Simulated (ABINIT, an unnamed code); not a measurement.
Computed results, one entry a study.

MgTl (Pm-3m): from the cell to the phonon bands. It takes space group Pm-3m (No. 221, cubic). Conventional cell: a = 3.485 Å, b = 3.485 Å, c = 3.485 Å, α = 90.00°, β = 90.00°, γ = 90.00°. Nearest to Mg lie 8 Tl at 3.02 Å. Tl has 8 Mg at 3.02 Å nearest. Farther neighbours are not listed. The calculation used DFT LDA, scalar-relativistic, plane waves, HGH norm-conserving pseudopotentials in ABINIT 10.8.3, with cutoff 30 Ha, 10×10×10 k-mesh, nonlocal form spherical harmonics, methfessel-paxton occupations, smearing width 0.01 Ha, tolvrs 1.00e-10, 2×2×2 q-mesh in one of its runs. The space group after relaxation is Pm-3m and the volume per atom is 21.2 Å³. The highest optical zone-centre mode (no LO-TO term) is 160.8 cm⁻¹. The q mesh is 2×2×2 and the lowest mode on the q mesh (acoustic ones at the zone centre apart) is 26.9 cm⁻¹. The imaginary modes on the q mesh are none. MgTl (Pm-3m) is dynamically stable on the 2×2×2 mesh; its spectrum reaches 198 cm⁻¹. At the LDA level the optical modes of MgTl (Pm-3m) at the zone centre lie at 161 cm⁻¹. The database entry behind the starting cell differs from later determinations by our own check (0.1 to 0.3 % short, probably kX units). The program's warnings: Pseudopotential file pspxc: 1, not equal TO input ixc: 7 
 and ASR/=0 not allowed with q/=0 => ASR reset to 0 locally 
. These are harmonic frequencies at zero temperature: anharmonic shifts and linewidths and thermal expansion are left out. Spin-orbit coupling is left out, which can matter for the heavy elements here. The HGH files keep few electrons and have no core correction, which is cheap but rough for Mg and Tl. In a metal the frequencies hang on the k mesh and the smearing, most of all near Kohn anomalies. The runs are without spin polarisation, although the cell has an odd electron count or an open d or f shell, so a magnetic state was not tested. Electron-phonon sums were run after this but are left out, since no second program bore their λ out within 30 %; a λ that a log prints is not taken as a result. The q mesh stands for a supercell only 7.0 Å across, so branches between the solved wavevectors are rough.

```xyz
2
Lattice="3.4852 0.0000 0.0000 0.0000 3.4852 0.0000 0.0000 0.0000 3.4852" Properties=species:S:1:pos:R:3 pbc="T T T"
Mg    0.0000    0.0000    0.0000
Tl    1.7426    1.7426    1.7426
```

Measured cost of this study's runs, whether or not they are used above (LDA, MgTl, 2 atoms), on shared hosts:

| program | run | k-mesh | cutoff | q-mesh | hardware | wall time |
| --- | --- | --- | --- | --- | --- | --- |
| unnamed code | SCF | 6×6×6 | 1142.9 eV | – | 4 threads of AMD EPYC 9R45 (Zen 5) | 5.5 s |
| unnamed code | cell relaxation | 12×12×12 | 1142.9 eV | – | 4 threads of AMD EPYC 9R45 (Zen 5) | 3.5 s |

Each time is that of one step. Some steps read the files of earlier runs, which need not all be listed here.

[Host names and launcher messages were left out of these logs when they were recorded.]

[Logs are printed without paths, hosts, clocks, repeated set-up lines and the standing remarks that a program may print on its own settings, such as how far it seeks lower states.]

[Hosts, paths, dates, database ids (printed as entryN), source tags and the programs' standing remarks are cut or masked in the printed files.]
